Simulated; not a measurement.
## Preparing MnSO4 (Cmcm) as a host crystal

Before any defect goes in: MnSO4 (Cmcm) at rest, and how it screens a charge.

Program: an electronic-structure code. Level of theory: plane-wave PAW DFT, PBEsol+U; relaxation of the host's cell and atoms, in the first sound run; inputs show where later runs differ. Results are calculated unless marked as measured.

### 1. The structure

Symmetry: Cmcm, No. 63, orthorhombic system. Conventional cell: a = 5.279 Å, b = 8.055 Å, c = 6.765 Å, α = 90.00°, β = 90.00°, γ = 90.00°. Mn has 6 O at 2.10 to 2.23 Å nearest. Nearest to S lie 4 O at 1.46 to 1.50 Å. Nearest to O lie 1 S at 1.50 Å and 2 Mn at 2.23 Å. Nearest to O lie 1 S at 1.46 Å and 1 Mn at 2.10 Å. Farther neighbours and most contacts between anions are not listed.

### 2. Host cell relaxation

Cell and atoms are relaxed together, until forces and stress fall under their thresholds.

Input file cell/input.yaml:

```yaml
crystal:
  lattice:
    - [2.6395325, -4.027703, 0.0]
    - [2.6395325, 4.027703, 0.0]
    - [0.0, 0.0, 6.764951]
  atoms:
    - { symbol: Mn, position: [0.0, 0.0, 0.0], spin: 5.0 }
    - { symbol: Mn, position: [0.0, 0.0, 0.5], spin: -5.0 }
    - { symbol: S, position: [0.6470696, 0.3529304, 0.75] }
    - { symbol: S, position: [0.3529304, 0.6470696, 0.25] }
    - { symbol: O, position: [0.23150551, 0.30867161, 0.25] }
    - { symbol: O, position: [0.76849449, 0.69132839, 0.75] }
    - { symbol: O, position: [0.30867161, 0.23150551, 0.75] }
    - { symbol: O, position: [0.69132839, 0.76849449, 0.25] }
    - { symbol: O, position: [0.25343688, 0.74656312, 0.4297964] }
    - { symbol: O, position: [0.74656312, 0.25343688, 0.9297964] }
    - { symbol: O, position: [0.74656312, 0.25343688, 0.5702036] }
    - { symbol: O, position: [0.25343688, 0.74656312, 0.0702036] }
magnetization:
  spin_polarized: true
  initial_magnetization: 0
  spin_locking: { lock_magnetization: hard }
basis:
  ecutwfc: 420
  xc_grid: 2
hamiltonian:
  xc: pbesol
  hubbard: { sites: [{ species: Mn, l: d, u_eff: 4.0 }] }
kpoints:
  mp_grid: { grid: [6, 6, 4] }
scf:
  occupations: { method: fixed }
  max_iter: 100
relax:
  f_tol: 0.005
  max_steps: 60
  cell: {}
output:
  forces: true
  stress: true
checkpoint:
  write: "../cell.run"
  compress: false
  write_wavefunctions: false
  write_every: 100000
```

Launch:

```console
> dft run input.yaml --threads 8 --pin off --max-ram 17899MiB --backend cpu --events-out ev --progress --plain --runs-dir out
```

Numbers of over 12 decimals in the logs are rounded to 6 here.

What it wrote:

```text
[... repeated set-up lines and file paths are left out, and long positions are rounded to six places ...]
Mn: projections on atomic orbitals take those of the free atom [Ne] 3s2 3p6 3d5 4s2, of charge +0.00 (hamiltonian.pseudopotentials.projection_atoms); the dataset's partial waves leave at most 9.0e-7 of an orbital's norm unspanned inside its sphere
S: projections on atomic orbitals take those of the free atom [Ne] 3s2 3p4, of charge +0.00 (hamiltonian.pseudopotentials.projection_atoms); the dataset's partial waves leave at most 1.6e-7 of an orbital's norm unspanned inside its sphere
O: projections on atomic orbitals take those of the free atom [He] 2s2 2p4, of charge +0.00 (hamiltonian.pseudopotentials.projection_atoms); the dataset's partial waves leave at most 1.9e-8 of an orbital's norm unspanned inside its sphere
Engine: dft, aarch64-unknown-linux-gnu
Pseudopotentials: kind: paw
Pseudopotential: Mn, paw, valence charge 15, recommended cutoff 420 eV (normal), Mn.paw
Pseudopotential: S, paw, valence charge 6, recommended cutoff 420 eV (normal), S.paw
Pseudopotential: O, paw, valence charge 6, recommended cutoff 420 eV (normal), O.paw
Functional definition: PBEsol
  exchange = pbesol_x
  correlation = pbesol_c
Crystal: 12 atoms, lattice volume = 143.840 Å³
Basis set: ecut = 420 eV, 2791 PW (Γ), exchange–correlation on 72×72×96 points (8 copies of the dense FFT grid, shifted against one another)
Bands: 57, of which v1, the nominal top of the filled ones, is band 45 counted from 1 (44 counted from 0)
Symmetry: 4 space group operations
Space group: C2/m (ITA 12), of the structure as read, at distance tolerance 5.2e-5 Å
Magnetic group: BNS 63.463 (UNI 561), of the structure as read, at distance tolerance 5.2e-5 Å
k-points: 47 of 144
Non-local potential: Mn, projectors of the file, l = 0: 3, l = 1: 2, l = 2: 3, l = 3: 1
Non-local potential: S, projectors of the file, l = 0: 2, l = 1: 2, l = 2: 2
Non-local potential: O, projectors of the file, l = 0: 2, l = 1: 2, l = 2: 1
PAW form: soft (Blöchl's): semilocal exchange-correlation on the pseudo side does not see the compensation charge
PAW frozen core: Mn, regenerated for the run's functional, and the local potential with it (the file was generated under x = pbe(κ = 0.804, μ = 0.219515), c = pbe(β = 0.066725))
PAW frozen core: S, regenerated for the run's functional, and the local potential with it (the file was generated under x = pbe(κ = 0.804, μ = 0.219515), c = pbe(β = 0.066725))
PAW frozen core: O, regenerated for the run's functional, and the local potential with it (the file was generated under x = pbe(κ = 0.804, μ = 0.219515), c = pbe(β = 0.066725))
PAW one-centre angular grid: Mn, 590 points (default); XC on 64 Gauss nodes
PAW one-centre angular grid: S, 110 points (default); XC on 64 Gauss nodes
PAW one-centre angular grid: O, 110 points (default); XC on 64 Gauss nodes
Initial density: superposition of atomic densities (chi_scale 0.1, normalization cell, long waves kept (reshape's long-wave potential 0.10 eV rms))
Starting moments: Σ|m| = 10 μB on 2 of 12 sites
Starting magnetic order: altermagnet, d-wave, planar spin-momentum locking; spin-degenerate planes through Γ normal to [0 0 1], [1 -1 0] of the run's lattice
Initial wavefunctions: pseudopotential atomic-orbital guess
Functional: x = pbesol(κ = 0.804, μ = 0.123457), c = pbesol(β = 0.046)
SCF iter   1: F=—  HF=-14007.137883 eV  |F-HF|=—  |Δ(HF+E_count)|=         —  Δρ=2.16e-1 (↑2.16e-1 ↓2.16e-1)  dr2=2.51e2  dr2_m=1.64e1  M=0.000 μB ∫|m|=4.599 μB  β_m=0.30  ethr=3.10e-3  ⟨swp⟩=4.1  Hψ=19870  notcnv=0  defer=897
preconditioner: auto → Resta (q_TF=auto, 2.523 Å⁻¹)  ε∞=5.1  [insulator: Δε(μ)=0.004 eV  Ē_g=13.207 eV  n_scr=36 (ndim 8)  ℏωp=26.6 eV  f_vac=0.059  ε∞_Penn≈5.1]
spin=Collinear: Resta preconditioning applied to the charge; magnetization (m = ρ↑ − ρ↓) channel mixes plain (no charge-response kernel on spin).
SCF iter   2: F=—  HF=-13993.155518 eV  |F-HF|=—  |Δ(HF+E_count)|=    1.40e1  Δρ=6.59e-2 (↑6.59e-2 ↓6.59e-2)  dr2=1.58e1  dr2_m=6.01e-1  M=0.000 μB ∫|m|=9.734 μB  β_m=0.28  ethr=3.10e-3  ⟨swp⟩=4.2  Hψ=12704  notcnv=0  defer=795
SCF iter   3: F=—  HF=-13990.208115 eV  |F-HF|=—  |Δ(HF+E_count)|=    2.95e0  Δρ=3.96e-2 (↑3.96e-2 ↓3.96e-2)  dr2=4.95e0  dr2_m=4.78e-1  M=0.000 μB ∫|m|=9.741 μB  β_m=0.55  ethr=3.10e-3  ⟨swp⟩=3.0  Hψ=10983  notcnv=0  defer=786
SCF iter   4: F=—  HF=-13989.975252 eV  |F-HF|=—  |Δ(HF+E_count)|=   2.33e-1  Δρ=9.47e-3 (↑9.47e-3 ↓9.47e-3)  dr2=1.85e-1  dr2_m=4.21e-2  M=0.000 μB ∫|m|=9.768 μB  β_m=0.69  ethr=3.10e-3  ⟨swp⟩=2.9  Hψ=10886  notcnv=0  defer=832
SCF iter   5: F=—  HF=-13990.083515 eV  |F-HF|=—  |Δ(HF+E_count)|=   1.08e-1  Δρ=2.06e-3 (↑2.06e-3 ↓2.06e-3)  dr2=2.24e-2  dr2_m=4.00e-4  M=0.000 μB ∫|m|=9.790 μB  β_m=0.84  ethr=2.06e-4  ⟨swp⟩=3.8  Hψ=10385  notcnv=0  defer=911
SCF iter   6: F=—  HF=-13990.091572 eV  |F-HF|=—  |Δ(HF+E_count)|=   8.06e-3  Δρ=1.27e-3 (↑1.27e-3 ↓1.27e-3)  dr2=7.32e-3  dr2_m=6.12e-6  M=0.000 μB ∫|m|=9.794 μB  β_m=0.74  ethr=2.48e-5  ⟨swp⟩=2.4  Hψ=8307  notcnv=0  defer=891
SCF iter   7: F=—  HF=-13990.091500 eV  |F-HF|=—  |Δ(HF+E_count)|=   7.14e-5  Δρ=3.70e-4 (↑3.70e-4 ↓3.70e-4)  dr2=7.19e-4  dr2_m=1.30e-5  M=0.000 μB ∫|m|=9.794 μB  β_m=0.86  ethr=8.13e-6  ⟨swp⟩=2.2  Hψ=8170  notcnv=0  defer=938
SCF iter   8: F=—  HF=-13990.092321 eV  |F-HF|=—  |Δ(HF+E_count)|=   8.21e-4  Δρ=1.41e-4 (↑1.41e-4 ↓1.40e-4)  dr2=1.50e-4  dr2_m=8.74e-7  M=0.000 μB ∫|m|=9.794 μB  β_m=0.93  ethr=7.99e-7  ⟨swp⟩=2.0  Hψ=7628  notcnv=0  defer=938
SCF iter   9: F=—  HF=-13990.092517 eV  |F-HF|=—  |Δ(HF+E_count)|=   1.96e-4  Δρ=9.70e-5 (↑9.70e-5 ↓9.63e-5)  dr2=3.10e-5  dr2_m=7.24e-6  M=0.000 μB ∫|m|=9.793 μB  β_m=0.96  ethr=1.67e-7  ⟨swp⟩=2.0  Hψ=7684  notcnv=0  defer=936
SCF iter  10: F=—  HF=-13990.092524 eV  |F-HF|=—  |Δ(HF+E_count)|=   7.26e-6  Δρ=1.95e-5 (↑1.75e-5 ↓1.95e-5)  dr2=1.39e-6  dr2_m=8.21e-8  M=0.000 μB ∫|m|=9.793 μB  β_m=0.97  ethr=3.45e-8  ⟨swp⟩=2.0  Hψ=7996  notcnv=0  defer=666
SCF iter  11: F=-13990.092525 eV  HF=-13990.092525 eV  |F-HF|=2.02e-8  |Δ(HF+E_count)|=   2.98e-7  Δρ=3.82e-6 (↑3.82e-6 ↓3.33e-6)  dr2=8.92e-8  dr2_m=1.43e-9  M=0.000 μB ∫|m|=9.793 μB  ethr=1.11e-10  ⟨swp⟩=3.0  Hψ=22183  notcnv=0
SCF 1 converged in 11 iterations: F = -13990.092525 eV  dr2 = 8.92e-8
  greatest PAW one-centre occupation: 1.004 electrons in one spin orbital (limit 2), on the Mn atom at site 0 (counted from 0), in its partial waves of l = 1
[...]
cell:  # Å, volume = 146.5455 Å³
    - [2.640016, -4.058269, 1.1197187750937297e-7]
    - [2.640016, 4.058269, -1.1197187750937297e-7]
    - [0, -1.8806855041916203e-7, 6.839039]
  atoms:
    - { symbol: Mn, position: [0, 0, 0] }
    - { symbol: Mn, position: [0, 0, 0.500000] }
    - { symbol: S, position: [0.647723, 0.352277, 0.750000] }
    - { symbol: S, position: [0.352277, 0.647723, 0.250000] }
    - { symbol: O, position: [0.229703, 0.307246, 0.250000] }
    - { symbol: O, position: [0.770297, 0.692754, 0.750000] }
    - { symbol: O, position: [0.307246, 0.229703, 0.750000] }
    - { symbol: O, position: [0.692754, 0.770297, 0.250000] }
    - { symbol: O, position: [0.253544, 0.746456, 0.429946] }
    - { symbol: O, position: [0.746456, 0.253544, 0.929945] }
    - { symbol: O, position: [0.746456, 0.253544, 0.570054] }
    - { symbol: O, position: [0.253544, 0.746456, 0.070055] }
--- Search for a lower minimum behind the relaxation: the rows below count on from the relaxation's ---
SCF iter   1: F=—  HF=-14007.623042 eV  |F-HF|=—  |Δ(HF+E_count)|=         —  Δρ=2.26e-1 (↑2.26e-1 ↓2.26e-1)  dr2=2.78e2  dr2_m=1.91e1  M=0.000 μB ∫|m|=4.209 μB  β_m=0.30  ethr=3.10e-3  ⟨swp⟩=4.1  Hψ=19807  notcnv=0  defer=902
SCF iter   2: F=—  HF=-13993.765564 eV  |F-HF|=—  |Δ(HF+E_count)|=    1.39e1  Δρ=6.98e-2 (↑6.98e-2 ↓6.98e-2)  dr2=1.80e1  dr2_m=6.55e-1  M=0.000 μB ∫|m|=9.737 μB  β_m=0.28  ethr=3.10e-3  ⟨swp⟩=4.6  Hψ=14134  notcnv=0  defer=822
SCF iter   3: F=—  HF=-13990.326356 eV  |F-HF|=—  |Δ(HF+E_count)|=    3.44e0  Δρ=4.21e-2 (↑4.21e-2 ↓4.21e-2)  dr2=5.58e0  dr2_m=5.57e-1  M=0.000 μB ∫|m|=9.750 μB  β_m=0.55  ethr=3.10e-3  ⟨swp⟩=3.1  Hψ=11082  notcnv=0  defer=814
SCF iter   4: F=—  HF=-13989.993489 eV  |F-HF|=—  |Δ(HF+E_count)|=   3.33e-1  Δρ=1.02e-2 (↑1.02e-2 ↓1.02e-2)  dr2=1.84e-1  dr2_m=5.73e-2  M=0.000 μB ∫|m|=9.776 μB  β_m=0.69  ethr=3.10e-3  ⟨swp⟩=3.0  Hψ=10968  notcnv=0  defer=830
SCF iter   5: F=—  HF=-13990.125776 eV  |F-HF|=—  |Δ(HF+E_count)|=   1.32e-1  Δρ=2.25e-3 (↑2.25e-3 ↓2.24e-3)  dr2=2.71e-2  dr2_m=3.36e-4  M=0.000 μB ∫|m|=9.800 μB  β_m=0.84  ethr=2.05e-4  ⟨swp⟩=3.6  Hψ=10457  notcnv=0  defer=909
SCF iter   6: F=—  HF=-13990.133822 eV  |F-HF|=—  |Δ(HF+E_count)|=   8.05e-3  Δρ=1.28e-3 (↑1.28e-3 ↓1.28e-3)  dr2=7.55e-3  dr2_m=6.62e-6  M=0.000 μB ∫|m|=9.804 μB  β_m=0.75  ethr=3.01e-5  ⟨swp⟩=2.2  Hψ=8292  notcnv=0  defer=904
SCF iter   7: F=—  HF=-13990.133951 eV  |F-HF|=—  |Δ(HF+E_count)|=   1.29e-4  Δρ=3.91e-4 (↑3.90e-4 ↓3.91e-4)  dr2=7.43e-4  dr2_m=3.51e-5  M=0.000 μB ∫|m|=9.804 μB  β_m=0.83  ethr=8.39e-6  ⟨swp⟩=2.7  Hψ=8359  notcnv=0  defer=928
SCF iter   8: F=—  HF=-13990.134792 eV  |F-HF|=—  |Δ(HF+E_count)|=   8.41e-4  Δρ=1.53e-4 (↑1.52e-4 ↓1.53e-4)  dr2=1.05e-4  dr2_m=1.22e-5  M=0.000 μB ∫|m|=9.803 μB  β_m=0.92  ethr=8.25e-7  ⟨swp⟩=2.1  Hψ=7710  notcnv=0  defer=936
SCF iter   9: F=—  HF=-13990.135005 eV  |F-HF|=—  |Δ(HF+E_count)|=   2.12e-4  Δρ=7.86e-5 (↑7.78e-5 ↓7.86e-5)  dr2=2.02e-5  dr2_m=3.14e-6  M=0.000 μB ∫|m|=9.803 μB  β_m=0.81  ethr=1.17e-7  ⟨swp⟩=2.0  Hψ=8475  notcnv=0  defer=940
SCF iter  10: F=—  HF=-13990.135012 eV  |F-HF|=—  |Δ(HF+E_count)|=   7.71e-6  Δρ=2.15e-5 (↑2.15e-5 ↓2.12e-5)  dr2=2.20e-6  dr2_m=2.37e-7  M=0.000 μB ∫|m|=9.803 μB  β_m=0.90  ethr=2.24e-8  ⟨swp⟩=2.0  Hψ=8111  notcnv=0  defer=640
SCF iter  11: F=—  HF=-13990.135018 eV  |F-HF|=—  |Δ(HF+E_count)|=   5.18e-6  Δρ=4.42e-6 (↑4.35e-6 ↓4.42e-6)  dr2=1.62e-7  dr2_m=3.29e-10  M=0.000 μB ∫|m|=9.803 μB  β_m=0.95  ethr=2.45e-9  ⟨swp⟩=2.0  Hψ=7526  notcnv=0  defer=644
SCF iter  12: F=-13990.135018 eV  HF=-13990.135018 eV  |F-HF|=1.01e-9  |Δ(HF+E_count)|=   3.96e-7  Δρ=2.44e-6 (↑2.44e-6 ↓1.77e-6)  dr2=2.25e-8  dr2_m=6.27e-10  M=0.000 μB ∫|m|=9.803 μB  ethr=1.11e-10  ⟨swp⟩=3.0  Hψ=11473  notcnv=0
SCF 1 converged in 12 iterations: F = -13990.135018 eV  dr2 = 2.25e-8
a single-point calculation of the run's input, under the relaxation's own `scf.mixing.negative_modes` where the relaxation goes by `scf.lower_state_search: light` itself or types `scf.max_iter`, was made at the relaxed geometry, from the atoms, in 12 SCF [...]
SCF converged after 6 iterations
Stability checked in part: among states of this total moment the steps that led to this state did not find it unstable. No probe was made; neither looks for a lower state of another moment (fixed_total_moment; see scf.lower_state_search)
Magnetization: 0.0000 μB (45.0000 up, 45.0000 down)
Absolute magnetization: 9.8050 μB (∫|ρ↑−ρ↓|, with the PAW one-centre terms)
Spin contamination: 5.0019 ħ² per cell (⟨S²⟩ above its minimum at these occupations)
Per-site moments (μB) at R_I (Å): [(4.206913, 0.871585), (-4.206913, 0.871585), (1.1588506070133912e-9, 0.605787), [... 9 left out ...]
Free energy (F): -13990.135018 eV
Harris-Foulkes:  -13990.135018 eV  (|F-HF|=1.82e-10)
Internal energy: -13990.135018 eV  (E = F + TS)
E sigma→0 (E₀):  -13990.135018 eV
Fermi energy:    5.344440 (↑ 5.344440, ↓ 5.344440) eV
--- Per-component energies (eV) ---
  E_band       = -933.185322
  E_kinetic    = 2240.127944
  E_local      = -8843.492979  (includes V_loc(G=0)·N_el)
  E_nonlocal   = 954.465391
  E_hartree    = 3430.936840
  E_xc         = -993.733472
  E_vxc        = -1203.735334  (∫ρ·V_xc dr)
  E_hubbard    = 0.874145  (on-site DFT+U / exact-exchange correction)
  E_vhub       = -18.973644  (the Hubbard potential's part of the band-sum identity)
  E_paw        = -4950.499703  (= ΣΔE_a)
  E_vpaw       = -923.470236  (= ΣTr[D̂ρ^β])
  E_aug_tail   = 0.019695  (compensation charges beyond the density's cutoff)
  E_ewald      = -5829.578381
  E_core_change = 0.745502  (= ΣΔE_core)
  E_smearing   = -0.000000  (= −TS)
  E_closure    = 0.000000  (closes the sum)
  Σ components = -13990.135018   (vs F -13990.135018, Δ=0.00e0)
--- Forces (eV/Å), atoms counted from 1 ---
  atom   1  Mn     0.00000000     0.00000000     0.00000000
  atom   2  Mn     0.00000000     0.00000000     0.00000000
  atom   3  S      0.00000000     0.00099452     0.00000069
  atom   4  S     -0.00000000    -0.00099452    -0.00000069
  atom   5  O      0.00012511     0.00090414    -0.00000008
  atom   6  O     -0.00012511    -0.00090414     0.00000008
  atom   7  O      0.00012511    -0.00090414     0.00000008
  atom   8  O     -0.00012511     0.00090414    -0.00000008
  atom   9  O      0.00000000    -0.00002095    -0.00042187
  atom  10  O     -0.00000000     0.00002203    -0.00042279
  atom  11  O     -0.00000000     0.00002095     0.00042187
  atom  12  O      0.00000000    -0.00002203     0.00042279
  max |Σ_I F_I| component: 0.00e0 eV/Å
--- Stress (GPa, compression-positive) ---
       -0.001673       0.000000       0.000000
        0.000000       0.022806       0.000004
        0.000000       0.000004       0.032392
  P = ⅓ Tr σ = 0.0178 GPa (0.178 kbar)
--- Relaxed structure (7 steps of the walk, 7 accepted, 2 SCFs on fresh bases) ---
  F+E_penalty+E_count = -13990.13501798 eV   max|allowed force component| = 9.945e-4 eV/Å   (the final SCF, on the basis selected at the relaxed cell)
  cell:  # Å, volume = 146.5455 Å³
    - [2.640016, -4.058269, 1.1197187750937297e-7]
    - [2.640016, 4.058269, -1.1197187750937297e-7]
    - [0, -1.8806855041916203e-7, 6.839039]
  atoms:
    - { symbol: Mn, position: [0, 0, 0] }
    - { symbol: Mn, position: [0, 0, 0.500000] }
    - { symbol: S, position: [0.647723, 0.352277, 0.750000] }
    - { symbol: S, position: [0.352277, 0.647723, 0.250000] }
    - { symbol: O, position: [0.229703, 0.307246, 0.250000] }
    - { symbol: O, position: [0.770297, 0.692754, 0.750000] }
    - { symbol: O, position: [0.307246, 0.229703, 0.750000] }
    - { symbol: O, position: [0.692754, 0.770297, 0.250000] }
    - { symbol: O, position: [0.253544, 0.746456, 0.429946] }
    - { symbol: O, position: [0.746456, 0.253544, 0.929945] }
    - { symbol: O, position: [0.746456, 0.253544, 0.570054] }
    - { symbol: O, position: [0.253544, 0.746456, 0.070055] }
```

Run time: 58 s. Hardware: 8 threads of Arm Neoverse V2, shared host; peak memory 1.2 GiB; 7 min of CPU time.

The steps of the relaxation:

```csv
step,energy less that of the first step (eV),largest force component (eV/Å),pressure (GPa),volume (Å³)
1,0.0000,0.6130,3.79,143.84
2,-0.0206,0.3566,1.88,145.56
3,-0.0282,0.1038,0.10,146.48
4,-0.0292,0.1163,0.07,146.35
5,-0.0300,0.0062,0.01,146.24
6,-0.0300,0.0022,-0.01,146.25
7,-0.0423,0.0027,0.14,146.25
8,-0.0412,0.0009,0.01,146.55
9*,-0.0425,0.0010,0.02,146.55
```

Relaxation steps marked * repeat the geometry before them on a plane-wave basis chosen anew for their cell, so energy and pressure can jump there. The log counts 2 steps on a newly chosen plane-wave basis, not all of them marked here; energy and pressure can jump at such steps.

Forces are held to the 4 operations that the run works with; a distortion that breaks them can't arise in this run.

```csv
"conventional cell, symmetrised",before,after,change
a (Å),5.279,5.280,+0.0 %
b (Å),8.055,8.117,+0.8 %
c (Å),6.765,6.839,+1.1 %
volume (Å³/atom),11.99,12.21,+1.9 %
```

This step gave:

- integral of the absolute spin density: 9.805 μB
- spin contamination: 5.002
- pressure: 0.01784 GPa

Site moment by atom:

```csv
atom,site moment (μB)
Mn1,4.21
Mn2,-4.21
S3,0.00
S4,0.00
O5,0.00
O6,0.00
O7,0.00
O8,0.00
O9,-0.01
O10,0.01
O11,-0.01
O12,0.01
```

The relaxation ends with a largest force component of 1.0e-3 eV/Å and a pressure of 0.02 GPa.

(Continued in part 2 of 5.)

[Logs are printed without paths, hosts, clocks, repeated set-up lines and the standing remarks that a program may print on its own settings, such as how far it seeks lower states.]

[Hosts, paths, dates, database ids (printed as entryN), source tags and the programs' standing remarks are cut or masked in the printed files.]

[Runs of the host that timed out are not shown.]

[For some hosts the program warned that the k-mesh of the response run may be too coarse for force constants and the static dielectric constant; such warnings are not always shown.]
